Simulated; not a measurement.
## Hf_Zn in ZnO (P6_3mc), charge 0

Aim: the structure, spin and electronic states of Hf_Zn in ZnO (P6_3mc) with charge 0. The model is a cell of 72 host atoms with 1 Zn taken out and 1 Hf put in.

Method: plane-wave PAW DFT, r2SCAN; relaxation and single points of a defect supercell.

**1. The starting structure**

The cell holds 72 atoms: 35 Zn, 36 O and 1 Hf. Cell: a = 9.705 Å, b = 9.705 Å, c = 10.424 Å, α = 90.0°, β = 90.0°, γ = 120.0°. It derives from ZnO (space group P6_3mc). Nearest the centre at fractional (0.444, 0.556, 0.500): Hf38 at 0.00 Å, O11 at 1.97 Å, O43 at 1.97 Å, O35 at 1.97 Å, O40 at 1.98 Å, Zn9 at 3.21 Å, Zn41 at 3.21 Å, Zn13 at 3.21 Å.

Coordinates:

```xyz
72
Lattice="9.7047 0.0000 0.0000 -4.8523 8.4045 0.0000 0.0000 0.0000 10.4244" Properties=species:S:1:pos:R:3 pbc="T T T"
Zn    1.6174    0.9338    2.6083
Zn    0.0000    1.8677    0.0022
O     1.6174    0.9338    4.5862
O     0.0000    1.8677    1.9801
Zn    1.6174    0.9338    7.8205
Zn    0.0000    1.8677    5.2144
O     1.6174    0.9338    9.7984
O     0.0000    1.8677    7.1923
Zn    0.0000    3.7353    2.6083
Zn   -1.6174    4.6692    0.0022
O     0.0000    3.7353    4.5862
O    -1.6174    4.6692    1.9801
Zn    0.0000    3.7353    7.8205
Zn   -1.6174    4.6692    5.2144
O     0.0000    3.7353    9.7984
O    -1.6174    4.6692    7.1923
Zn   -1.6174    6.5368    2.6083
Zn   -3.2349    7.4707    0.0022
O    -1.6174    6.5368    4.5862
O    -3.2349    7.4707    1.9801
Zn   -1.6174    6.5368    7.8205
Zn   -3.2349    7.4707    5.2144
O    -1.6174    6.5368    9.7984
O    -3.2349    7.4707    7.1923
Zn    4.8523    0.9338    2.6083
Zn    3.2349    1.8677    0.0022
O     4.8523    0.9338    4.5862
O     3.2349    1.8677    1.9801
Zn    4.8523    0.9338    7.8205
Zn    3.2349    1.8677    5.2144
O     4.8523    0.9338    9.7984
O     3.2349    1.8677    7.1923
Zn    3.2349    3.7353    2.6083
Zn    1.6174    4.6692    0.0022
O     3.2349    3.7353    4.5862
O     1.6174    4.6692    1.9801
Zn    3.2349    3.7353    7.8205
Hf    1.6174    4.6692    5.2144
O     3.2349    3.7353    9.7984
O     1.6174    4.6692    7.1923
Zn    1.6174    6.5368    2.6083
Zn    0.0000    7.4707    0.0022
O     1.6174    6.5368    4.5862
O     0.0000    7.4707    1.9801
Zn    1.6174    6.5368    7.8205
Zn    0.0000    7.4707    5.2144
O     1.6174    6.5368    9.7984
O     0.0000    7.4707    7.1923
Zn    8.0872    0.9338    2.6083
Zn    6.4698    1.8677    0.0022
O     8.0872    0.9338    4.5862
O     6.4698    1.8677    1.9801
Zn    8.0872    0.9338    7.8205
Zn    6.4698    1.8677    5.2144
O     8.0872    0.9338    9.7984
O     6.4698    1.8677    7.1923
Zn    6.4698    3.7353    2.6083
Zn    4.8523    4.6692    0.0022
O     6.4698    3.7353    4.5862
O     4.8523    4.6692    1.9801
Zn    6.4698    3.7353    7.8205
Zn    4.8523    4.6692    5.2144
O     6.4698    3.7353    9.7984
O     4.8523    4.6692    7.1923
Zn    4.8523    6.5368    2.6083
Zn    3.2349    7.4707    0.0022
O     4.8523    6.5368    4.5862
O     3.2349    7.4707    1.9801
Zn    4.8523    6.5368    7.8205
Zn    3.2349    7.4707    5.2144
O     4.8523    6.5368    9.7984
O     3.2349    7.4707    7.1923
```

The host's dielectric constants go in as inputs: (5.30, 5.30, 5.34) for the electrons alone, (10.07, 10.07, 10.93) with the ions, from a response run on this crystal (DFPT, PBEsol) at that run's own cell.

The cell's shortest repeat is 9.7 Å.

**2. Relaxation, r2SCAN**

Each atom starts 0.05 Å or so off its site in a random direction: a symmetric start keeps its symmetry, and would miss off-centre moves and Jahn–Teller distortions. Forces are taken at one point at (¼, ¼, ¼).

Contents of q0.relax/input.yaml:

```yaml
crystal:
  lattice:
    - [3.23489549, 0.0, 0.0]
    - [-1.61744775, 2.80150168, 0.0]
    - [0.0, 0.0, 5.2122085]
  atoms:
    - { symbol: Zn, position: [0.66666667, 0.33333333, 0.50041752] }
    - { symbol: Zn, position: [0.33333333, 0.66666667, 0.00041752] }
    - { symbol: O, position: [0.66666667, 0.33333333, 0.87989248] }
    - { symbol: O, position: [0.33333333, 0.66666667, 0.37989248] }
  supercell: [3, 3, 2]
  defects: [{ substitution: { at: 37, symbol: Hf } }]
basis:
  ecutwfc: 500
  xc_grid: 2
hamiltonian:
  xc: r2scan
  pseudopotentials: { kind: paw, paw: { folder: soft_1 } }
kpoints:
  mp_grid: { grid: [1, 1, 1], shift: [0.25, 0.25, 0.25] }
scf:
  occupations: { method: fixed }
  max_iter: 60
output:
  forces: true
  charged_corrections: { epsilon: [5.3, 5.3, 5.34], static_epsilon: [10.07, 10.07, 10.93] }
relax:
  f_tol: 0.02
  max_steps: 80
  random_displacement: { amplitude: 0.05, seed: 8319 }
checkpoint:
  write: "../q0.relax.run"
  compress: false
  write_wavefunctions: true
  write_every: 100000
```

On the command line:

```console
$ dft run input.yaml --threads 4 --pin off --max-ram 15073MiB --backend cpu --events-out ev --progress --plain --runs-dir out
```

Numbers of over 12 decimals in the logs are rounded to 6 here.

Output:

```text
[... repeated set-up lines and file paths are left out, and long positions are rounded to six places ...]
Engine: dft, aarch64-unknown-linux-gnu
Pseudopotentials: kind: paw
Pseudopotential: Zn, paw, valence charge 12, recommended cutoff 500 eV (meta_gga), soft_1/Zn.paw
Pseudopotential: O, paw, valence charge 6, recommended cutoff 500 eV (meta_gga), soft_1/O.paw
Pseudopotential: Hf, paw, valence charge 26, recommended cutoff 500 eV (meta_gga), soft_1/Hf.paw
Functional definition: r2SCAN
  parameter k0 = 0.174
  parameter k1 = 0.065
  parameter a1 = 4.9479
  exchange = r2scan_x(k0 = k0, k1 = k1, a1 = a1)
  correlation = r2scan_c
Crystal: 72 atoms, lattice volume = 850.248 Å³
Basis set: ecut = 500 eV, 21561 PW (Γ), exchange–correlation on 144×144×160 points (8 copies of the dense FFT grid, shifted against one another)
Bands: 403, of which v1, the nominal top of the filled ones, is band 331 counted from 1 (330 counted from 0)
Symmetry: 1 space group operations
k-points: 1
Non-local potential: Zn, projectors of the file, l = 0: 2, l = 1: 2, l = 2: 3, l = 3: 1
Non-local potential: O, projectors of the file, l = 0: 2, l = 1: 2, l = 2: 1
Non-local potential: Hf, projectors of the file, l = 0: 3, l = 1: 2, l = 2: 2, l = 3: 3
PAW form: soft (Blöchl's): semilocal exchange-correlation on the pseudo side does not see the compensation charge
PAW frozen core: Zn, regenerated for the run's functional (the file was generated under x = pbe(κ = 0.804, μ = 0.219515), c = pbe(β = 0.066725))
PAW frozen core: O, regenerated for the run's functional (the file was generated under x = pbe(κ = 0.804, μ = 0.219515), c = pbe(β = 0.066725))
PAW frozen core: Hf, regenerated for the run's functional (the file was generated under x = pbe(κ = 0.804, μ = 0.219515), c = pbe(β = 0.066725))
PAW one-centre angular grid: Zn, 590 points (default); XC on 160 Gauss nodes
PAW one-centre angular grid: O, 302 points (default); XC on 160 Gauss nodes
PAW one-centre angular grid: Hf, 974 points (default); XC on 224 Gauss nodes
Initial density: superposition of atomic densities (chi_scale 0.1, normalization cell, long waves kept (reshape's long-wave potential 0.37 eV rms))
Initial wavefunctions: pseudopotential atomic-orbital guess
Functional: x = r2scan, c = r2scan; τ floored in thin density (d = 2e-4 eV/Å³)
SCF iter   1: F=—  HF=-152649.051687 eV  |F-HF|=—  |Δ(HF+E_count)|=         —  Δρ=1.27e-1  dr2=1.11e2  dr2_τ=3.51e0  ethr=3.10e-3  ⟨swp⟩=5.0  Hψ=1452  notcnv=0  defer=67
preconditioner: auto → Resta (q_TF=auto, 2.617 Å⁻¹)  ε∞=5.9  [insulator: Δε(μ)=0.031 eV  Ē_g=14.646 eV  n_scr=242 (ndim 8)  ℏωp=32.6 eV  f_vac=0.000  ε∞_Penn≈5.9]
SCF iter   2: F=—  HF=-152627.338457 eV  |F-HF|=—  |Δ(HF+E_count)|=    2.17e1  Δρ=3.24e-2  dr2=7.86e0  dr2_τ=2.33e0  ethr=3.10e-3  ⟨swp⟩=3.0  Hψ=1071  notcnv=0  defer=70
SCF iter   3: F=—  HF=-152626.392030 eV  |F-HF|=—  |Δ(HF+E_count)|=   9.46e-1  Δρ=2.30e-2  dr2=3.34e0  dr2_τ=1.42e-1  ethr=1.19e-3  ⟨swp⟩=5.0  Hψ=800  notcnv=0  defer=69
SCF iter   4: F=—  HF=-152626.250793 eV  |F-HF|=—  |Δ(HF+E_count)|=   1.41e-1  Δρ=7.97e-3  dr2=3.61e-1  dr2_τ=4.70e-2  ethr=5.04e-4  ⟨swp⟩=2.0  Hψ=671  notcnv=0  defer=70
SCF iter   5: F=—  HF=-152626.444487 eV  |F-HF|=—  |Δ(HF+E_count)|=   1.94e-1  Δρ=4.93e-3  dr2=1.22e-1  dr2_τ=3.99e-3  ethr=5.45e-5  ⟨swp⟩=2.0  Hψ=775  notcnv=0  defer=70
SCF iter   6: F=—  HF=-152626.512585 eV  |F-HF|=—  |Δ(HF+E_count)|=   6.81e-2  Δρ=2.37e-3  dr2=3.46e-2  dr2_τ=6.31e-3  ethr=1.84e-5  ⟨swp⟩=3.0  Hψ=673  notcnv=0  defer=70
SCF iter   7: F=—  HF=-152626.493120 eV  |F-HF|=—  |Δ(HF+E_count)|=   1.95e-2  Δρ=4.90e-4  dr2=1.84e-3  dr2_τ=1.34e-4  ethr=5.23e-6  ⟨swp⟩=2.0  Hψ=671  notcnv=0  defer=70
SCF iter   8: F=—  HF=-152626.495145 eV  |F-HF|=—  |Δ(HF+E_count)|=   2.02e-3  Δρ=3.36e-4  dr2=7.78e-4  dr2_τ=3.70e-5  ethr=2.78e-7  ⟨swp⟩=2.0  Hψ=734  notcnv=0  defer=70
SCF iter   9: F=—  HF=-152626.495314 eV  |F-HF|=—  |Δ(HF+E_count)|=   1.70e-4  Δρ=8.75e-5  dr2=6.07e-5  dr2_τ=6.39e-6  ethr=1.18e-7  ⟨swp⟩=2.0  Hψ=669  notcnv=0  defer=70
SCF iter  10: F=—  HF=-152626.495314 eV  |F-HF|=—  |Δ(HF+E_count)|=   4.26e-7  Δρ=4.67e-5  dr2=1.27e-5  dr2_τ=1.17e-6  ethr=9.17e-9  ⟨swp⟩=2.0  Hψ=669  notcnv=0  defer=70
SCF iter  11: F=-152626.495307 eV  HF=-152626.495313 eV  |F-HF|=6.61e-6  |Δ(HF+E_count)|=   5.18e-7  Δρ=3.07e-5  dr2=4.68e-6  dr2_τ=4.14e-7  ethr=1.51e-9  ⟨swp⟩=4.0  Hψ=1400  notcnv=0
SCF 1 converged in 11 iterations: F = -152626.495307 eV  dr2 = 4.68e-6
  greatest PAW one-centre occupation: 0.999 electrons in one spin orbital (limit 2), on the Hf atom at site 37 (counted from 0), in its partial waves of l = 3
relax step   1: F+E_penalty+E_count = -152626.49530665 eV  Δ(F+E_penalty+E_count) = +0.000e0 eV  max|allowed force component| = 2.217e0 eV/Å  Δτ_max = 0.0000 Å  (11 SCF iters, dr2 threshold 1.00e-5 eV, accepted)
[... the SCF cycles and remarks between the steps are left out from here to the last step ...]
relax step   2: F+E_penalty+E_count = -152627.50094451 eV  Δ(F+E_penalty+E_count) = -1.006e0 eV  max|allowed force component| = 7.942e-1 eV/Å  Δτ_max = 0.0599 Å  (6 SCF iters, dr2 threshold 1.00e-4 eV, accepted)
relax step   3: F+E_penalty+E_count = -152628.11066289 eV  Δ(F+E_penalty+E_count) = -6.097e-1 eV  max|allowed force component| = 9.514e-2 eV/Å  Δτ_max = 0.0826 Å  (7 SCF iters, dr2 threshold 3.94e-5 eV, accepted)
relax step   4: F+E_penalty+E_count = -152628.11482562 eV  Δ(F+E_penalty+E_count) = -4.163e-3 eV  max|allowed force component| = 2.008e-2 eV/Å  Δτ_max = 0.0112 Å  (7 SCF iters, dr2 threshold 5.66e-7 eV, accepted)
SCF iter   1: F=—  HF=-152628.113841 eV  |F-HF|=—  |Δ(HF+E_count)|=         —  Δρ=4.52e-4  dr2=8.92e-4  dr2_τ=5.15e-3  ethr=1.87e-6  ⟨swp⟩=5.0  Hψ=921  notcnv=0  defer=70
SCF iter   2: F=—  HF=-152628.114674 eV  |F-HF|=—  |Δ(HF+E_count)|=   8.33e-4  Δρ=2.23e-4  dr2=1.74e-4  dr2_τ=9.09e-6  ethr=1.35e-7  ⟨swp⟩=2.0  Hψ=773  notcnv=0  defer=70
SCF iter   3: F=—  HF=-152628.114678 eV  |F-HF|=—  |Δ(HF+E_count)|=   3.69e-6  Δρ=5.98e-5  dr2=1.54e-5  dr2_τ=1.65e-6  ethr=2.62e-8  ⟨swp⟩=2.0  Hψ=667  notcnv=0  defer=67
SCF iter   4: F=—  HF=-152628.115401 eV  |F-HF|=—  |Δ(HF+E_count)|=   7.24e-4  Δρ=2.49e-5  dr2=3.32e-6  dr2_τ=4.22e-7  ethr=2.33e-9  ⟨swp⟩=2.0  Hψ=667  notcnv=0  defer=67
SCF iter   5: F=—  HF=-152628.115401 eV  |F-HF|=—  |Δ(HF+E_count)|=   2.85e-7  Δρ=6.71e-6  dr2=3.85e-7  dr2_τ=2.07e-8  ethr=5.01e-10  ⟨swp⟩=2.0  Hψ=667  notcnv=0  defer=67
SCF iter   6: F=—  HF=-152628.115401 eV  |F-HF|=—  |Δ(HF+E_count)|=   7.47e-8  Δρ=3.67e-6  dr2=1.33e-7  dr2_τ=3.10e-9  ethr=1.51e-11  ⟨swp⟩=4.0  Hψ=1400  notcnv=0
SCF iter   7: F=-152628.115401 eV  HF=-152628.115401 eV  |F-HF|=2.03e-8  |Δ(HF+E_count)|=   7.13e-9  Δρ=2.11e-6  dr2=3.74e-8  dr2_τ=2.30e-9  ethr=1.51e-11  ⟨swp⟩=4.0  Hψ=1400  notcnv=0
SCF 5 converged in 7 iterations: F = -152628.115401 eV  dr2 = 3.74e-8
relax step   5: F+E_penalty+E_count = -152628.11540095 eV  Δ(F+E_penalty+E_count) = -5.753e-4 eV  max|allowed force component| = 1.125e-2 eV/Å  Δτ_max = 0.0042 Å  (7 SCF iters, accepted)
NSCF: frozen V_eff on 1 k-points
the band table was solved once a step of the walk had ended and its energy, with any forces and stress, was formed, with the checks that follow a solve (1563 applications of the Hamiltonian). They found nothing against the state; [...]
iter 1 solved again at ethr=5.65e-12 eV; its pass at ethr=3.10e-3 eV (dr2=3.74e-8 eV) is discarded
SCF iter   1: F=—  HF=-152628.115401 eV  |F-HF|=—  |Δ(HF+E_count)|=         —  Δρ=2.11e-6  dr2=3.74e-8  dr2_τ=2.30e-9  ethr=5.65e-12  ⟨swp⟩=3.0  Hψ=1451  notcnv=0
SCF iter   2: F=-152628.115401 eV  HF=-152628.115401 eV  |F-HF|=2.76e-9  |Δ(HF+E_count)|=   3.90e-9  Δρ=1.04e-6  dr2=1.36e-8  dr2_τ=4.81e-10  ethr=5.64e-12  ⟨swp⟩=4.0  Hψ=1116  notcnv=0
SCF 6 converged in 2 iterations: F = -152628.115401 eV  dr2 = 1.36e-8
NSCF: frozen V_eff on 1 k-points
the band table was solved once a step of the walk had ended and its energy, with any forces and stress, was formed, with the checks that follow a solve (1133 applications of the Hamiltonian). They found nothing against the state; [...]
SCF converged after 2 iterations
Free energy (F): -152628.115401 eV
Harris-Foulkes:  -152628.115401 eV  (|F-HF|=2.76e-9)
Internal energy: -152628.115401 eV  (E = F + TS)
E sigma→0 (E₀):  -152628.115401 eV
Fermi energy:    9.804824 eV
--- Per-component energies (eV) ---
  E_band       = 735.282605
  E_kinetic    = 11617.588684
  E_local      = -85645.092194  (includes V_loc(G=0)·N_el)
  E_nonlocal   = 31033.217193
  E_hartree    = 33103.123382
  E_xc         = -5234.167380
  E_vxc        = -5725.561075  (∫ρ·V_xc dr)
  E_paw        = -80805.552951  (= ΣΔE_a)
  E_vpaw       = -17086.164005  (= ΣTr[D̂ρ^β])
  E_aug_tail   = 0.011742  (compensation charges beyond the density's cutoff)
  E_vtau       = 335.037215  (kinetic-family band-sum trace: ∫τ·v_τ [+ j·A + Jᵃ·Aᵃ] dr)
  E_ewald      = -56690.023961
  E_core_change = -7.219917  (= ΣΔE_core)
  E_smearing   = -0.000000  (= −TS)
  E_closure    = 0.000000  (closes the sum)
  Σ components = -152628.115401   (vs F -152628.115401, Δ=0.00e0)
--- Forces (eV/Å), atoms counted from 1 ---
  atom   1  Zn     0.00071553     0.00150352     0.00265005
  atom   2  Zn     0.00088234    -0.00174576     0.00154332
  [... 6 atoms left out ...]
  atom   9  Zn    -0.00532907    -0.00482688    -0.00052392
  [... 1 atom left out ...]
  atom  11  O      0.00374968    -0.00251932     0.00540694
  [... 1 atom left out ...]
  atom  13  Zn    -0.00197565    -0.00046806     0.00400571
  [... 19 atoms left out ...]
  atom  33  Zn     0.00386797    -0.00322570    -0.00436297
  [... 1 atom left out ...]
  atom  35  O     -0.00802436     0.00196226     0.00993464
  [... 2 atoms left out ...]
  atom  38  Hf     0.00532123    -0.00219291    -0.00420138
  [... 1 atom left out ...]
  atom  40  O      0.00309991    -0.00004071    -0.01112938
  atom  41  Zn     0.00491581     0.00347328    -0.01072099
  [... 1 atom left out ...]
  atom  43  O     -0.00228022     0.00011238     0.00750681
  [... 1 atom left out ...]
  atom  45  Zn    -0.00308772    -0.00524847     0.00549145
  [... 27 atoms left out ...]
  max |Σ_I F_I| component: 9.71e-3 eV/Å
--- Band table (eV) ---
  k-point 0: bands = ["-55.8331", "-24.1100", "-24.1045", "-24.0866", [... 395 left out ...] "17.6328", "17.7439", "17.8729", "18.0341"]
--- Relaxed structure (5 steps of the walk, 5 accepted, 0 SCFs on fresh bases) ---
  F+E_penalty+E_count = -152628.11540095 eV   max|allowed force component| = 1.125e-2 eV/Å
  atoms:
    - { symbol: Zn, position: [0.221436, 0.110641, 0.248975] }
    - { symbol: Zn, position: [0.110283, 0.220282, -0.000690] }
    [... 6 atoms left out ...]
    - { symbol: Zn, position: [0.214703, 0.441652, 0.240176] }
    [... 1 atom left out ...]
    - { symbol: O, position: [0.220696, 0.444215, 0.439338] }
    [... 1 atom left out ...]
    - { symbol: Zn, position: [0.214436, 0.441556, 0.757444] }
    [... 19 atoms left out ...]
    - { symbol: Zn, position: [0.559221, 0.441811, 0.240594] }
    [... 1 atom left out ...]
    - { symbol: O, position: [0.556741, 0.444833, 0.440260] }
    [... 2 atoms left out ...]
    - { symbol: Hf, position: [0.443814, 0.555755, 0.495003] }
    [... 1 atom left out ...]
    - { symbol: O, position: [0.444262, 0.556077, 0.683932] }
    - { symbol: Zn, position: [0.558977, 0.785816, 0.240354] }
    [... 1 atom left out ...]
    - { symbol: O, position: [0.556272, 0.779010, 0.439500] }
    [... 1 atom left out ...]
    - { symbol: Zn, position: [0.559288, 0.786389, 0.757376] }
    [... 27 atoms left out ...]
```

Run time: 2.8 min. Hardware: 4 threads of Arm Neoverse V2, shared host; peak memory 2.9 GiB.

Step by step:

```tsv
step	energy less that of the first step (eV)	largest force component (eV/Å)
1	0.0000	2.2174
2	-1.0056	0.7942
3	-1.6154	0.0951
4	-1.6195	0.0201
5	-1.6201	0.0113
```

The atoms that moved most (Å, from the sites as typed, ahead of the random displacement, the mean shift of all atoms taken out):

```tsv
atom	dx	dy	dz	length
O36	-0.003	0.000	0.132	0.132
Zn9	-0.056	-0.029	-0.102	0.120
Zn41	-0.002	0.062	-0.100	0.118
Zn33	0.052	-0.028	-0.098	0.114
Zn37	0.056	-0.033	0.081	0.103
Zn45	-0.002	0.066	0.077	0.102
Zn13	-0.058	-0.030	0.078	0.102
Zn62	0.088	0.024	0.023	0.094
```

The largest force component ends at 0.0113 eV/Å, within the tolerance of 0.02 eV/Å. The energy fell by 1.62 eV, counted from the randomly displaced start.

Neighbours of Hf38 at the end:

```tsv
atom	distance (Å)
O11	1.963
O43	1.964
O35	1.966
O40	1.969
O36	3.051
Zn33	3.279
Zn9	3.281
Zn41	3.284
Zn14	3.311
Zn46	3.315
Zn6	3.318
Zn30	3.320
Zn70	3.327
Zn62	3.328
```

(Part 1 of 2 ends here.)

[Logs are printed without paths, hosts, clocks, repeated set-up lines and the standing remarks that a program may print on its own settings, such as how far it seeks lower states.]

[Hosts, paths, dates, database ids (printed as entryN), source tags and the programs' standing remarks are cut or masked in the printed files.]

[A defect's name tells the site on which it was built; relaxed atoms can leave that site.]

[For some hosts the program warned that the k-mesh of the response run may be too coarse for force constants and the static dielectric constant; such warnings are not shown here.]
